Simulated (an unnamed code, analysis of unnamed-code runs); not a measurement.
# Li2O (Fm-3m): V_O (F centre), q = +1, part 2 of 2

Wanted: the geometry of V_O (F centre) at charge +1 in Li2O (Fm-3m), and the states that it brings. We take a cell of 96 host atoms with 1 O taken out.

unnamed code; plane-wave PAW DFT, r2SCAN; relaxation and single points of a defect supercell at fixed charge in a uniform background.

So far: Set-up; Geometry, r2SCAN.

## (3) Single point

Level of this step: plane-wave PAW DFT, r2SCAN; single point of a charged defect supercell on the structure relaxed with r2SCAN (unnamed code).

This run also reports how far each state near the gap is spread, and the spin density at the nuclei.

Contents of qp1_M1.point/input.yaml:

```yaml
crystal:
  checkpoint: "../qp1_M1.relax_smeared.run"
  host: checkpoint
total_charge: 1
basis:
  ecutwfc: 500
  xc_grid: 2
hamiltonian:
  xc: r2scan
kpoints:
  mp_grid: { grid: [1, 1, 1] }
magnetization:
  spin_polarized: true
  initial_magnetization: 1
  spin_locking: { lock_magnetization: hard }
scf:
  occupations: { method: fermi_dirac, width: 0.01 }
  max_iter: 100
output:
  forces: true
  eigenvalues: true
  charged_corrections:
    epsilon: 2.93
    static_epsilon: 6.74
    defect_position: [0.5, 0.5, 0.5]
  eigenstates: { localisation: true }
  populations: true
  efg: {}
  band_densities: [{ bands: [v1, v1] }, { bands: [c1, c1] }]
  write_density: true
  write_potential: true
  volumetric_format: npy
  elf: true
checkpoint:
  read: "../qp1_M1.relax_smeared.run"
  write: "../qp1_M1.point.run"
  compress: false
  write_wavefunctions: false
  write_every: 100000
```

Run with:

```sh
$ dft run input.yaml --threads 4 --pin off --max-ram 7536MiB --backend cpu --events-out ev --progress --plain --runs-dir out
```

Numbers of over 12 decimals in the logs are rounded to 6 here.

Output:

```text
[...]
crystal.checkpoint: the structure is that of <dir>, a `relax` run, at its step 4: its result, under r2scan at a charge of 1 e; 95 atoms read, 0 with a starting moment; crystal.structure_sha256 for this input is
[...]
Crystal: 95 atoms, lattice volume = 764.965 Å³
Basis set: ecut = 500 eV, 19549 PW (Γ), exchange–correlation on 144×144×144 points (8 copies of the dense FFT grid, shifted against one another)
Bands: 284, of which v1, the nominal top of the filled ones, is band 189 counted from 1 (188 counted from 0)
Symmetry: 1 space group operations
[...]
k-points: 1
[...]
Stability of the state it starts from, as read at its close in the collinear treatment: not read, because the mixer in use, unlike msr1, does not test its closes by its own steps (another_mixer); its run was given moments
Starting moments: Σ|m| = 1 μB on 95 of 95 sites; this step starts from the density that it was given
[...]
SCF iter   1: F=—  HF=-30862.823544 eV  |F-HF|=—  |Δ(HF+E_count)|=         —  Δρ=9.89e-7 (↑9.89e-7 ↓9.89e-7)  dr2=1.39e-8  dr2_τ=5.05e-10  dr2_m=6.23e-12  M=1.000 μB ∫|m|=1.041 μB  β_m=1.20  ethr=1.17e-11  ⟨swp⟩=4.0  Hψ=1322  notcnv=0
[...]
SCF iter   2: F=-30862.823544 eV  HF=-30862.823544 eV  |F-HF|=8.12e-9  |Δ(HF+E_count)|=   6.93e-9  Δρ=7.41e-7 (↑7.41e-7 ↓7.39e-7)  dr2=8.17e-9  dr2_τ=2.75e-10  dr2_m=3.50e-13  M=1.000 μB ∫|m|=1.041 μB  ethr=3.68e-12  ⟨swp⟩=5.0  Hψ=1839  notcnv=0
SCF 1 converged in 2 iterations: F = -30862.823544 eV  dr2 = 8.17e-9
[...]
this state was not tested for a lower state beside it, because the mixer in use, unlike msr1, does not test its closes by its own steps (another_mixer; see scf.mixing.algorithm and scf.lower_state_search)
SCF converged after 2 iterations
Magnetization: 1.0000 μB (189.0000 up, 188.0000 down)
Absolute magnetization: 1.0413 μB (∫|ρ↑−ρ↓|, with the PAW one-centre terms)
[...]
Per-site moments (μB) at R_I (Å): [(0.000270049, 0.815717), (0.000269979, 0.815710), (0.000269779, 0.815714), [... 92 left out ...]
Free energy (F): -30862.823544 eV
[...]
Internal energy: -30862.823544 eV  (E = F + TS)
E sigma→0 (E₀):  -30862.823544 eV
Fermi energy:    5.278042 (↑ 6.450852, ↓ 4.388476) eV
[...]
--- Forces (eV/Å), atoms counted from 1 ---
  atom   1  Li    -0.00030634    -0.00030791    -0.00022707
  atom   2  Li    -0.00023005     0.00027519    -0.00043986
  [... 1 atom left out ...]
  atom   4  Li     0.00048960     0.00051342     0.00087483
  [... 15 atoms left out ...]
  atom  20  Li     0.00039611     0.00044810    -0.00105152
  [... 10 atoms left out ...]
  atom  31  Li     0.00069041    -0.00114888     0.00097815
  [... 7 atoms left out ...]
  atom  39  Li     0.00005874    -0.00062571    -0.00078994
  [... 7 atoms left out ...]
  atom  47  O      0.00002235     0.00027024    -0.00029051
  atom  48  O     -0.00004573    -0.00005038     0.00026177
  [... 5 atoms left out ...]
  atom  54  Li    -0.00097423     0.00102498     0.00099809
  [... 7 atoms left out ...]
  atom  62  Li    -0.00102534     0.00103663    -0.00105606
  [... 10 atoms left out ...]
  atom  73  Li    -0.00078772    -0.00052811     0.00030598
  [... 15 atoms left out ...]
  atom  89  Li    -0.00062934    -0.00049252    -0.00111162
  [... 6 atoms left out ...]
  max |Σ_I F_I| component: 2.52e-2 eV/Å
--- PAW observables at the nuclei: V_zz in 10²¹ V/m², potentials from the cell's mean, atoms counted from 1 ---
  [... 6 lines on atoms farther from the defect left out ...]
  atom   4  Li V_zz =    +0.332488   η = 0.0004   by run symmetry: allowed
            electrostatic potential = -167.377462 V   contact ρ = 94.359379 e/Å³   contact ρ_s (e/Å³): all electrons +0.074550, valence +0.068418
  [... 30 lines on atoms farther from the defect left out ...]
  atom  20  Li V_zz =    +0.332441   η = 0.0007   by run symmetry: allowed
[...]
atom  31  Li V_zz =    +0.332673   η = 0.0005   by run symmetry: allowed
[...]
atom  39  Li V_zz =    +0.332353   η = 0.0006   by run symmetry: allowed
[...]
atom  47  O  V_zz =    +0.251806   η = 0.4104   by run symmetry: allowed
[...]
atom  48  O  V_zz =    +0.251256   η = 0.4115   by run symmetry: allowed
[...]
atom  54  Li V_zz =    +0.332738   η = 0.0004   by run symmetry: allowed
[...]
atom  62  Li V_zz =    +0.332635   η = 0.0007   by run symmetry: allowed
[...]
atom  73  Li V_zz =    +0.332339   η = 0.0008   by run symmetry: allowed
[...]
atom  89  Li V_zz =    +0.332550   η = 0.0011   by run symmetry: allowed
[...]
--- Charged-cell corrections in eV (Makov–Payne, q = +1.000 e, ε = 2.930 of the electrons, 6.740 with the ions) ---
[...]
E_corr1          = +0.762334  (monopole, q²α_M/2εL)
  F Makov-Payne    = n/a  (the rows are of the electrons' constant alone; dft place-levels tells what screens the charge)
[...]
--- Band table (eV) ---
[...]
--- Löwdin populations: 95 sites ---
  site symbol       q [e]    m [muB]
     0     Li      2.2594     0.0000
     1     Li      2.2594     0.0000
  [... 1 atom left out ...]
     3     Li      2.3036     0.0700
  [... 15 atoms left out ...]
    19     Li      2.3036     0.0700
  [... 10 atoms left out ...]
    30     Li      2.3035     0.0699
  [... 7 atoms left out ...]
    38     Li      2.3036     0.0701
  [... 7 atoms left out ...]
    46      O      7.3186     0.0151
    47      O      7.3186     0.0151
  [... 5 atoms left out ...]
    53     Li      2.3035     0.0699
  [... 7 atoms left out ...]
    61     Li      2.3036     0.0700
  [... 10 atoms left out ...]
    72     Li      2.3036     0.0701
  [... 15 atoms left out ...]
    88     Li      2.3035     0.0700
  [... 6 atoms left out ...]
  spilling = 0.013793 (of n_electrons = 377.000000)
--- Band densities, each state counted as filled ---
  window                                       electrons  max residual (eV)  cut levels
  bands: [v1, v1]                    1.000000 + 1.000000             1.0e-4           0
  bands: [c1, c1]                    1.000000 + 1.000000             1.8e-5           1
```

Wall time 32 s (4 threads of Intel Xeon Platinum 8375C at 2.90GHz (Ice Lake), shared host); peak memory 1.9 GiB; 1.9 min of CPU time.

States next to the filling edge at the first k-point, on the run's own zero (eigenstates.tsv). The participation number counts the atoms that a state is spread over, of 95; bands count from 0.

```
spin  band  energy (eV)  occupation  participation  largest share on  share
down   182        2.280        1.00           13.7                O9   0.20
down   183        2.280        1.00           12.6                O9   0.20
down   184        2.280        1.00           13.3                O9   0.20
down   185        2.632        1.00           37.2               O36   0.04
down   186        2.632        1.00           37.2               O23   0.04
down   187        2.632        1.00           37.2               O22   0.04
down   188        6.134        0.00           13.4               Li4   0.10
down   189        8.491        0.00           86.1               Li6   0.01
down   190        8.491        0.00           86.1               Li7   0.01
down   191        8.517        0.00           84.3              Li20   0.02
down   192        9.160        0.00           73.7                O9   0.02
  up   183        2.280        1.00           12.6                O9   0.20
  up   184        2.280        1.00           13.2                O9   0.20
  up   185        2.626        1.00           37.0               O36   0.04
  up   186        2.626        1.00           37.0               O23   0.04
  up   187        2.626        1.00           37.0               O22   0.04
  up   188        4.422        1.00           13.5               Li4   0.09
  up   189        8.488        0.00           84.8              Li31   0.02
  up   190        8.493        0.00           86.1              Li14   0.01
  up   191        8.493        0.00           86.1               Li8   0.01
  up   192        8.912        0.00           18.8              Li31   0.13
  up   193        8.912        0.00           19.6              Li39   0.11
```

Under r2SCAN at the zone centre alone, the highest filled state is spin up, spread over 14 of 95 atoms, and the lowest empty one, 1.71 eV above it, is spin down, spread over 13 of 95 atoms.

Valence electrons by atom (Löwdin), nearest atoms first, with the excess over far atoms of the same element, which can also hold differences between inequivalent host sites (the log counts sites from 0):

| atom | distance from the centre (Å) | electrons | excess |
| --- | --- | --- | --- |
| Li39 | 2.15 | 2.304 | 0.044 |
| Li31 | 2.15 | 2.304 | 0.044 |
| Li20 | 2.15 | 2.304 | 0.044 |
| Li4 | 2.15 | 2.304 | 0.044 |
| Li73 | 2.15 | 2.304 | 0.044 |
| Li89 | 2.15 | 2.304 | 0.044 |
| Li62 | 2.15 | 2.304 | 0.044 |
| Li54 | 2.16 | 2.303 | 0.044 |

The atoms' spheres hold 0.22 of the 1 μB, none over 0.02 μB.

Isotropic hyperfine couplings from the contact spin densities (Fermi contact term with core polarisation, no dipolar part), the largest:

| atom | isotope | distance from the centre (Å) | contact spin density (e/Å³) | A (MHz) |
| --- | --- | --- | --- | --- |
| Li39 | 7Li | 2.15 | 0.0747 | 19.2 |
| Li73 | 7Li | 2.15 | 0.0746 | 19.2 |
| Li20 | 7Li | 2.15 | 0.0746 | 19.2 |
| Li4 | 7Li | 2.15 | 0.0745 | 19.2 |
| Li89 | 7Li | 2.15 | 0.0745 | 19.2 |
| Li31 | 7Li | 2.15 | 0.0745 | 19.2 |
| Li62 | 7Li | 2.15 | 0.0745 | 19.2 |
| Li54 | 7Li | 2.16 | 0.0744 | 19.2 |
| O24 | 17O | 3.22 | 0.0662 | -5.9 |
| O94 | 17O | 3.22 | 0.0662 | -5.9 |

Spin density in the ac plane at fractional y = 0.500, through the centre, with atoms of O within 0.45 Å of it.

Ten even steps from '0' (-0.001 e/Å³) to '9' (0.078 e/Å³), each cell a mean:
```
00000000000000000000000000
00000000000000000000000000
00000000000000000000000000
00000000000000000000000000
00000110000000000000100000
00000122000000000012100000
00000013000000000023000000
00000000000122210000000000
00000000012344431000000000
00000000024567653100000000
00000000135789864210000000
00000000246899975310000000
00000000136899875210000000
00000000124678764200000000
00000000013455542100000000
00000000001233221000000000
00000012000011100012000000
00000023100000000023100000
00000110000000000001100000
00000000000000000000000000
00000000000000000000000000
00000000000000000000000000
00000000000000000000000000
00000000000000000000000000
```
Columns run along a (9.1 Å), rows up along c (9.1 Å). Atoms in or near the plane, at fractional coordinates: O at (0.00, 0.00), O at (0.25, 0.25), O at (0.00, 0.50), O at (0.25, 0.75), O at (0.50, 0.00), O at (0.75, 0.25), O at (0.75, 0.75).

ELF in the ac plane at fractional y = 0.500, through the centre, with atoms of O within 0.45 Å of it. It is the smooth field of the valence electrons, not physical close to the nuclei.

Ten even steps from '_' (0.03) to '@' (0.99), each cell a mean:
```
++####++..________--**%%##++####++..________--**%%##
%%##**::__________..==##%%%%##**::__________..==##%%
**++::____--====::____--++**++::____--====::__..--**
::..____==**####**::____..::..__..==**####**::____::
______--##%%######++::__________--##%%######++::____
____..++####==++%%##--________..++####==++%%##--____
____..==####****%%**--________..++####++**%%**--____
..____::**##%%%%##++::..........--**##%%%%##==..____
==--..__::++****==::..--++**==::..--++****==..__..==
##**==..__..::::....--##%%@@%%++::..::::::____::++##
##%%##==__________--##@@@@@@@@%%++..________..++##%%
--####++..______..==%%@@@@@@@@@@##--________--**%%++
++####++..______..==%%@@@@@@@@@@**::________::**%%##
%%##**::____....__::++%%@@@@@@##--......______==##%%
**++::____--====--..::++####**--..::--====::____--**
::..__..==**####**==....----::..::++######**::____..
______--##%%####%%**--________..==##%%######++::____
____..++####==++%%##--________..++####==++%%##--____
____..==####****%%**--________..==####****%%**--____
..____::++##%%%%##==..__________::**##%%%%##==..____
==--..__::++****==..__..====--..__::++****--____::==
####==..__..::::____::++####**==..__..::..____::++##
##%%##==__________::++##%%##%%##==__________::++##%%
--####++..________--**%%++--####++..________--**%%++
```
Columns run along a (9.1 Å), rows up along c (9.1 Å). Atoms in or near the plane, at fractional coordinates: O at (0.00, 0.00), O at (0.25, 0.25), O at (0.00, 0.50), O at (0.25, 0.75), O at (0.50, 0.00), O at (0.75, 0.25), O at (0.75, 0.75).

Valence density in the ac plane at fractional y = 0.500, through the centre, with atoms of O within 0.45 Å of it. It is the smooth field of the valence electrons, not physical close to the nuclei.

Values in e/Å³, 13 rows by 16 columns, each cell a mean:
```
3.2 0.7 0.1 0.0 0.0 0.1 0.3 2.2 3.2 0.7 0.1 0.0 0.0 0.1 0.3 2.2
0.3 0.1 0.1 0.2 0.3 0.1 0.1 0.2 0.3 0.1 0.1 0.2 0.2 0.1 0.1 0.2
0.0 0.1 0.3 2.3 3.3 0.8 0.1 0.0 0.0 0.1 0.4 2.4 3.2 0.7 0.1 0.0
0.0 0.1 0.4 3.1 4.5 1.0 0.1 0.0 0.0 0.1 0.4 3.2 4.5 1.0 0.1 0.0
0.1 0.1 0.1 0.4 0.5 0.2 0.1 0.0 0.0 0.1 0.1 0.4 0.5 0.2 0.1 0.1
2.1 0.5 0.1 0.1 0.1 0.0 0.1 0.1 0.1 0.1 0.1 0.1 0.1 0.1 0.3 1.5
5.4 1.1 0.1 0.0 0.0 0.0 0.1 0.1 0.1 0.1 0.0 0.0 0.0 0.1 0.5 3.7
1.0 0.3 0.1 0.1 0.1 0.1 0.1 0.1 0.1 0.1 0.1 0.1 0.1 0.1 0.2 0.7
0.1 0.1 0.2 0.8 1.1 0.4 0.1 0.0 0.0 0.1 0.2 0.8 1.1 0.3 0.1 0.1
0.0 0.1 0.5 3.7 5.4 1.2 0.1 0.0 0.0 0.1 0.5 3.9 5.3 1.1 0.1 0.0
0.1 0.1 0.2 1.3 1.9 0.5 0.1 0.1 0.1 0.1 0.3 1.4 1.9 0.5 0.1 0.1
0.6 0.2 0.1 0.1 0.1 0.1 0.1 0.4 0.6 0.2 0.1 0.1 0.1 0.1 0.1 0.4
4.6 1.0 0.1 0.0 0.0 0.1 0.4 3.2 4.7 1.0 0.1 0.0 0.0 0.1 0.4 3.2
```
Columns run along a (9.1 Å), rows up along c (9.1 Å). Atoms in or near the plane, at fractional coordinates: O at (0.00, 0.00), O at (0.25, 0.25), O at (0.00, 0.50), O at (0.25, 0.75), O at (0.50, 0.00), O at (0.75, 0.25), O at (0.75, 0.75).

From the caveats of place-levels on the r2SCAN run of this state at the zone centre alone, each cut to its opening words:

- charge +1 (1 μB): its only k-point is the zone centre, where a defect's energies can be off by tenths of an eV or more
- charge +1 (1 μB): flagged: stability check not made

## (4) Results

| Quantity | Value |
| --- | --- |
| charge | +1 |
| total moment | 1.00 μB, locked in the input |
| energy gained in the first finished relaxation of this state as set up | 1.69 eV, from the randomly displaced start |
| largest displacement from the ideal sites | 0.17 Å |
| atoms nearest to the centre | Li 2.15, Li 2.15, Li 2.15, Li 2.15, Li 2.15, Li 2.15, Li 2.15, Li 2.16 Å |
| correction by place-levels, image charge and alignment (r2SCAN) | 0.22 eV |
| highest filled state at the first k-point | spin up, spread over 14 of 95 atoms |
| lowest empty state at the first k-point | 1.71 eV above it, spin down, spread over 13 of 95 atoms |
| largest contact hyperfine coupling | 19.2 MHz (7Li, Li39) |

At charge +1 the cell relaxes by 1.69 eV from its start (a figure that depends in part on that start) in its first finished relaxation; after the last one (r2SCAN) atoms stand up to 0.17 Å from the ideal sites; at the first k-point the highest filled state is spread over 14 of 95 atoms and the lowest empty one lies 1.71 eV above it. place-levels (r2SCAN) holds charge +1 at 1 μB, and puts (+1/0) at 2.86 eV above the valence top, with a gap of 5.77 eV. The energy fell by 1.690 eV from the randomly displaced start; against the sites as typed, Li54 ends farthest off, by 0.17 Å, once the mean shift is taken out. Against a neutral run at the same places, place-levels reads the difference in charge as narrow (0.94 Å where it is widest against the cell, wide from 1.58 Å); the carrier so read can be that of either run. What this leaves open: sampling at the zone centre alone can move energies of charged and open-shell states by tenths of an eV or more in cells of this size; r2SCAN makes the gap too small and tends to spread out bound carriers.

[Logs are printed without paths, hosts, clocks, repeated set-up lines and the standing remarks that a program may print on its own settings, such as how far it seeks lower states.]

[Hosts, paths, dates, database ids (printed as entryN), source tags and the programs' standing remarks are cut or masked in the printed files.]

[A defect's name tells the site on which it was built; relaxed atoms can leave that site.]

[For some hosts the program warned that the k-mesh of the response run may be too coarse for force constants and the static dielectric constant; such warnings are not shown here.]
